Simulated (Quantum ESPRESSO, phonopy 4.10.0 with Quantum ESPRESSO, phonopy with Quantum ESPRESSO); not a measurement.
# PbF2 (Fluorocronite): linear response and finite displacements, part 4 of 4

Do displaced supercells give the phonons of PbF2 (Fluorocronite) that linear response gives?

Quantum ESPRESSO 7.5; DFT LDA, scalar-relativistic, plane waves, PseudoDojo norm-conserving pseudopotentials.

So far. Step 12 (The LO-TO splitting (1 0 0)): The field moves one mode, from 131 to 334 cm⁻¹; the others stay. Step 14 (A changed mass): The top of the path falls from 338 to 254 cm⁻¹, a ratio of 0.75; a mode of that atom alone would give 0.71. The relaxed cell has a = 5.811 Å (conventional setting).

The database entry behind the starting cell differs from later determinations by our own check (0.1 to 0.3 % short, probably kX units), so it need not match the best structure at ambient conditions.

**17. From forces to phonons**

Forces over shifts give the constants, and symmetry fills in the rest; only wavevectors that fit the supercell are exact.

This step: DFT LDA, scalar-relativistic, plane waves, PseudoDojo norm-conserving pseudopotentials (phonopy 4.10.0 with Quantum ESPRESSO 7.5).

File phonons.py:

```python
import numpy as np
from ase.io import read
from phonopy import Phonopy
from phonopy.structure.atoms import PhonopyAtoms

cell = PhonopyAtoms(symbols=['Pb', 'F', 'F'],
                    cell=[[-2.90552856, 0.0, 2.90552856], [0.0, 2.90552856, 2.90552856], [-2.90552856, 2.90552856, 0.0]],
                    scaled_positions=[[0.0, 0.0, 0.0], [0.75, 0.75, 0.75], [0.25, 0.25, 0.25]])
ph = Phonopy(cell, supercell_matrix=np.diag([2, 2, 2]), primitive_matrix=np.eye(3))
ph.generate_displacements(distance=0.02)
n = len(ph.supercells_with_displacements)
print('displaced supercells:', n, 'of', len(ph.supercell), 'atoms')
forces = np.array([read(f'disp-{i + 1:03d}.out', format='espresso-out').get_forces() for i in range(n)])
ph.forces = forces - forces.mean(axis=1, keepdims=True)
ph.produce_force_constants()
ph.symmetrize_force_constants()
ph.run_mesh([2, 2, 2], is_gamma_center=True)
for q, w, f in zip(ph.mesh.qpoints, ph.mesh.weights, ph.mesh.frequencies):
    print('q', np.round(q, 4), 'weight', w, 'THz', np.round(f, 3))
ph.run_mesh([15, 15, 15], is_gamma_center=True)
ph.run_thermal_properties(temperatures=[100, 300, 600, 900], cutoff_frequency=0.05)
for t, F, S, C in zip(*ph.thermal_properties.thermal_properties):
    print(f'T {t:.0f} K  F {F:.3f} kJ/mol  S {S:.3f} J/K/mol  Cv {C:.3f} J/K/mol')
```

Command:

```sh
python phonons.py
```

Log:

```text
displaced supercells: 2 of 24 atoms
q [0. 0. 0.] weight 1 THz [-0.     0.     0.     3.94   3.94   3.94   7.851  7.851  7.851]
q [-0.5  0.   0. ] weight 4 THz [1.53  1.53  3.554 4.218 4.218 5.218 7.063 7.063 9.189]
q [-0.5 -0.5  0. ] weight 3 THz [ 1.978  1.978  4.081  4.127  4.883  4.883  5.373  5.373 10.131]
T 100 K  F 7.318 kJ/mol  S 36.883 J/K/mol  Cv 48.057 J/K/mol
T 300 K  F -7.692 kJ/mol  S 104.897 J/K/mol  Cv 70.551 J/K/mol
T 600 K  F -47.507 kJ/mol  S 155.125 J/K/mol  Cv 73.710 J/K/mol
T 900 K  F -98.846 kJ/mol  S 185.153 J/K/mol  Cv 74.324 J/K/mol
```

Read from the output:

```yaml
mean_frequency: 164.6 cm⁻¹
debye_temperature_second_moment: 336 K
logarithmic_mean_frequency: 144.8 cm⁻¹
highest_optical_zone_centre_mode_no_lo_to_term: 261.9 cm⁻¹
lowest_optical_zone_centre_mode: 131.4 cm⁻¹
lowest_mode_on_the_q_mesh_acoustic_ones_at_the_zone_centre_apart: 51.04 cm⁻¹
zero_point_energy_per_atom: 30.61 meV
vibrational_entropy_at_300_k: 34.80 J/(mol atoms K)
```

No LO-TO term; unit eigenvectors of the mass-weighted matrix. Modes at Γ, with each element's share of the kinetic energy:

| mode | frequency (cm⁻¹) | symmetry | Pb % | F % |
| --- | --- | --- | --- | --- |
| 1 | 0.0 | T1u | 85 | 15 |
| 2 | 0.0 | T1u | 85 | 15 |
| 3 | 0.0 | T1u | 85 | 15 |
| 4 | 131.4 | T1u | 15 | 85 |
| 5 | 131.4 | T1u | 15 | 85 |
| 6 | 131.4 | T1u | 15 | 85 |
| 7 | 261.9 | T2g | 0 | 100 |
| 8 | 261.9 | T2g | 0 | 100 |
| 9 | 261.9 | T2g | 0 | 100 |

Frequencies (cm⁻¹) at each irreducible wavevector; negative means imaginary. Frequencies by wavevector:

| q (fractions) | star | mode 1 | mode 2 | mode 3 | mode 4 | mode 5 | mode 6 | mode 7 | mode 8 | mode 9 |
| --- | --- | --- | --- | --- | --- | --- | --- | --- | --- | --- |
| 0 0 0 | 1 | 0 | 0 | 0 | 131.4 | 131.4 | 131.4 | 261.9 | 261.9 | 261.9 |
| -0.5 0 0 | 4 | 51.04 | 51.04 | 118.5 | 140.7 | 140.7 | 174.1 | 235.6 | 235.6 | 306.5 |
| -0.5 -0.5 0 | 3 | 65.97 | 65.97 | 136.1 | 137.7 | 162.9 | 162.9 | 179.2 | 179.2 | 337.9 |

Phonopy, LO-TO term from ph.x's tensors. The phonon branches at the labelled points (cm⁻¹):

| point | branch 1 | branch 2 | branch 3 | branch 4 | branch 5 | branch 6 | branch 7 | branch 8 | branch 9 |
| --- | --- | --- | --- | --- | --- | --- | --- | --- | --- |
| Γ | 0 | 0 | 0 | 131 | 131 | 262 | 262 | 262 | 334 |
| halfway | 53 | 53 | 102 | 150 | 150 | 210 | 220 | 220 | 334 |
| X | 66 | 66 | 136 | 138 | 163 | 163 | 179 | 179 | 338 |
| halfway | 66 | 73 | 131 | 139 | 169 | 177 | 177 | 181 | 328 |
| U | 64 | 89 | 118 | 142 | 174 | 184 | 186 | 209 | 300 |
| jump to K | 64 | 89 | 118 | 142 | 174 | 184 | 186 | 209 | 300 |
| halfway | 51 | 62 | 97 | 145 | 185 | 212 | 221 | 230 | 306 |
| Γ | 0 | 0 | 0 | 131 | 131 | 262 | 262 | 262 | 334 |
| halfway | 45 | 45 | 89 | 162 | 162 | 225 | 232 | 232 | 318 |
| L | 51 | 51 | 119 | 141 | 141 | 174 | 236 | 236 | 306 |
| halfway | 60 | 82 | 114 | 152 | 162 | 170 | 211 | 245 | 281 |
| W | 69 | 104 | 104 | 143 | 175 | 177 | 177 | 252 | 271 |
| halfway | 67 | 78 | 127 | 140 | 168 | 177 | 180 | 196 | 317 |
| X | 66 | 66 | 136 | 138 | 163 | 163 | 179 | 179 | 338 |

The phonon branches as a text plot (rows in cm⁻¹):

```
    331 |***************           ********                    **
    317 |               *        **        ****              **
    303 |                *     **              ******
    289 |                 **  *                      *      *
    275 |                   **                        ******
    260 |***                        *****
    246 |   **              **    **     **         ********
    232 |    **           **  *****        **********       *
    218 |     **               ***          **       *
    204 |      **        *   ***              *       **     *
    190 |       ***     ***** ***              *        **    *
    176 |        * ***********   *              ****  ***********
    162 |       ********          *        *****    ***       ***
    148 |     **   *     ********* *     **     * ************
    134 |*****    *******         *******        *            ***
    120 |        *       *                      *******     **
    106 |      **         ******             ***       *****
     92 |     *          *** *  **          *          **   *
     77 |    *         **     **  *        *         **      **
     63 |   *   *************** *  *      *        **************
     49 |    ***               ****      *  *********
     35 |  **                     ***   ****
     21 | **                        *** *
      7 |**                          ***
         Γ           X  U|K            Γ         L        W     X
```

The phonon density of states has structure finer than the step of the table below, so its rows give means over 10 cm⁻¹, whole bins alone (the curve runs from -10 to 358 cm⁻¹). Peaks (cm⁻¹: height): F 149.7: 0.0737, 172.8: 0.0820, 230.7: 0.0482, 304.7: 0.0202; Pb 61.7: 0.0764, 115.0: 0.0481.

Phonopy on the run's constants, 17x17x17 mesh, Gaussian sigma 2.6 cm-1. The phonon density of states by wavenumber; means over each step; values in 1/cm⁻¹/cell:

| wavenumber (cm⁻¹) | F | Pb |
| --- | --- | --- |
| 0 | 6.8e-6 | 5.0e-5 |
| 10 | 2.8e-5 | 1.8e-4 |
| 20 | 1.3e-4 | 8.8e-4 |
| 30 | 2.8e-4 | 0.00270 |
| 40 | 5.3e-4 | 0.00877 |
| 50 | 9.3e-4 | 0.0363 |
| 60 | 7.7e-4 | 0.0704 |
| 70 | 3.9e-4 | 0.0403 |
| 80 | 4.1e-4 | 0.0229 |
| 90 | 5.2e-4 | 0.0196 |
| 100 | 7.7e-4 | 0.0167 |
| 110 | 0.00163 | 0.0382 |
| 120 | 0.00123 | 0.0276 |
| 130 | 0.00164 | 0.00730 |
| 140 | 0.0240 | 0.00120 |
| 150 | 0.0662 | 8.5e-4 |
| 160 | 0.0445 | 7.9e-4 |
| 170 | 0.0714 | 7.9e-4 |
| 180 | 0.0602 | 5.0e-4 |
| 190 | 0.0369 | 2.4e-4 |
| 200 | 0.0313 | 1.4e-4 |
| 210 | 0.0309 | 1.0e-4 |
| 220 | 0.0333 | 8.1e-5 |
| 230 | 0.0453 | 1.2e-4 |
| 240 | 0.0355 | 1.9e-4 |
| 250 | 0.0124 | 4.3e-5 |
| 260 | 0.00222 | 5.5e-7 |
| 270 | 0.00553 | 3.2e-5 |
| 280 | 0.0120 | 1.0e-4 |
| 290 | 0.0152 | 2.0e-4 |
| 300 | 0.0188 | 3.9e-4 |
| 310 | 0.0171 | 6.7e-4 |
| 320 | 0.0145 | 8.6e-4 |
| 330 | 0.0119 | 8.3e-4 |
| 340 | 0.00182 | 8.3e-5 |
| 350 | 1.4e-6 | 0 |

Harmonic thermodynamic functions per atom, summed by phonopy over a mesh off the zone centre; melting is ignored. Thermodynamic functions:

| T (K) | F_vib (meV/atom) | S (J/mol-atom/K) | C_V (J/mol-atom/K) |
| --- | --- | --- | --- |
| 0 | 30.61 | 0 | 0 |
| 50 | 29.94 | 4.116 | 7.605 |
| 100 | 25.71 | 12.23 | 15.93 |
| 200 | 5.68 | 25.58 | 21.85 |
| 300 | -25.88 | 34.8 | 23.47 |
| 400 | -65.66 | 41.65 | 24.09 |
| 500 | -111.7 | 47.06 | 24.39 |
| 600 | -162.9 | 51.53 | 24.56 |
| 700 | -218.3 | 55.32 | 24.66 |
| 800 | -277.4 | 58.62 | 24.73 |
| 900 | -339.7 | 61.53 | 24.77 |
| 1000 | -404.8 | 64.14 | 24.8 |

The path and the densities of states were interpolated afterwards from the same force constants, with ph.x's ε∞ and Born charges for the LO-TO term.

**18. The two compared: QE ph.x and QE displaced cells**

Numbers from this step:

- root-mean-square difference: 0.09 cm⁻¹
- largest difference: 0.15 cm⁻¹
- root-mean-square difference on the path: 0.1 cm⁻¹
- largest difference on the path: 0.2 cm⁻¹

The 12 of 24 modes that differ most. Frequencies side by side:

| q (reciprocal lattice) | mode | QE ph.x (cm⁻¹) | QE displaced cells (cm⁻¹) |
| --- | --- | --- | --- |
| 0 0 0 | 4 | 131.3 | 131.4 |
| 0 0 0 | 5 | 131.3 | 131.4 |
| 0 0 0 | 6 | 131.3 | 131.4 |
| 0 0 0 | 7 | 261.8 | 261.9 |
| 0 0 0 | 8 | 261.8 | 261.9 |
| 0 0 0 | 9 | 261.8 | 261.9 |
| 0 0 -0.5 | 4 | 140.6 | 140.7 |
| 0 0 -0.5 | 5 | 140.6 | 140.7 |
| 0 0 -0.5 | 6 | 174 | 174.1 |
| 0 -0.5 -0.5 | 4 | 137.6 | 137.7 |
| 0 -0.5 -0.5 | 5 | 162.8 | 162.9 |
| 0 -0.5 -0.5 | 6 | 162.8 | 162.9 |

The two runs side by side. Further quantities:

| quantity | QE ph.x | QE displaced cells |
| --- | --- | --- |
| CPU time (s, shared host) | 1500 | 2000 |

The interpolated bands of the two lie on top of each other.

At the solved wavevectors the largest difference (acoustic modes at Γ apart) is 0.04 % of the highest mode.

**19. What came out**

- space group after relaxation: Fm-3m
- volume per atom: 16.4 Å³
- gap on the k-mesh: 4.28 eV
- highest optical zone-centre mode (no LO-TO term): 261.8 cm⁻¹
- lowest optical zone-centre mode: 131.3 cm⁻¹
- highest mode moved by the LO-TO term: 334.2 cm⁻¹
- mean high-frequency dielectric constant: 3.44
- largest Born charge in size (third of the trace): 3.23 e
- mean static dielectric constant: 22.3
- q mesh: 2×2×2
- lowest mode on the q mesh (acoustic ones at the zone centre apart): 51.0 cm⁻¹
- zero-point energy per atom: 30.6 meV
- heat capacity at 300 K: 23.5 J/(mol atoms K)
- vibrational entropy at 300 K: 34.8 J/(mol atoms K)
- imaginary modes on the q mesh: none

QE ph.x and QE displaced cells agree to 0.15 cm⁻¹ (0.04 % of the highest mode compared) on all solved modes but the acoustic ones at Γ, without the LO-TO term. PbF2 (Fluorocronite) is dynamically stable on the 2×2×2 mesh; its spectrum reaches 338 cm⁻¹. At the LDA level the optical modes of PbF2 (Fluorocronite) at the zone centre (no LO-TO term) run from 131 to 262 cm⁻¹. Along the directions run, the highest mode that the macroscopic field moves lies at 334 cm⁻¹. Lattice motion raises the mean dielectric constant from 3.444 to 22.31. The Born charge of Pb is 3.227 e against a formal charge of +2: displacements drive charge along the bonds, a mark of mixed ionic and covalent bonding and of large LO-TO splittings. Of the 6 optical modes, 3 are infrared active alone and 3 are Raman active alone; inversion symmetry keeps the two sets apart. These are harmonic frequencies at zero temperature: anharmonic shifts and linewidths and thermal expansion are left out. Spin-orbit coupling is left out, which can matter for the heavy elements here. The q mesh stands for a supercell only 8.2 Å across, so branches between the solved wavevectors are rough.

Measured cost of this study's runs, whether or not they are used above (LDA, PbF2), on shared hosts:

| program | run | atoms | k-mesh | cutoff | q-mesh | supercell | hardware | runs | wall time |
| --- | --- | --- | --- | --- | --- | --- | --- | --- | --- |
| Quantum ESPRESSO's pw.x | SCF | 3 | 6×6×6 | 84 Ry | – | – | 4 MPI ranks of Intel Xeon 6975P-C (Granite Rapids) | 2 | 3.8 to 4.3 s each |
| Quantum ESPRESSO's pw.x | cell relaxation | 3 | 6×6×6 | 101 Ry | – | – | 4 MPI ranks of Intel Xeon 6975P-C (Granite Rapids) | 1 | 26 s |
| Quantum ESPRESSO's ph.x | phonons by linear response | 3 | 6×6×6 | 84 Ry | 2×2×2 | – | 4 MPI ranks of Intel Xeon 6975P-C (Granite Rapids) | 1 | 6 min |
| Quantum ESPRESSO's q2r.x | real-space force constants | 3 | 6×6×6 | 84 Ry | 2×2×2 | – | 1 thread of Intel Xeon 6975P-C (Granite Rapids) | 1 | 0.59 s |
| Quantum ESPRESSO's matdyn.x | phonon dispersion | 3 | 6×6×6 | 84 Ry | 2×2×2 | – | 1 thread of Intel Xeon 6975P-C (Granite Rapids) | 3 | 0.59 to 0.6 s each |
| Quantum ESPRESSO's matdyn.x | phonon density of states | 3 | 6×6×6 | 84 Ry | 2×2×2 | – | 1 thread of Intel Xeon 6975P-C (Granite Rapids) | 1 | 3.9 s |
| Quantum ESPRESSO's dynmat.x | zone-centre modes, IR and Raman | 3 | 6×6×6 | 84 Ry | – | – | 1 thread of Intel Xeon 6975P-C (Granite Rapids) | 4 | 0.57 s each |
| Quantum ESPRESSO's pw.x | SCF | 24 in the unit cell | 3×3×3 | 84 Ry | – | 2×2×2 | 1 thread of Intel Xeon 6975P-C (Granite Rapids) | 2 | 14 to 19 min each |

Each time is that of one step. Some steps read the files of earlier runs, which need not all be listed here.

[Host names and launcher messages were left out of these logs when they were recorded.]

[Logs are printed without paths, hosts, clocks, repeated set-up lines and the standing remarks that a program may print on its own settings, such as how far it seeks lower states.]

[Hosts, paths, dates, database ids (printed as entryN), source tags and the programs' standing remarks are cut or masked in the printed files.]
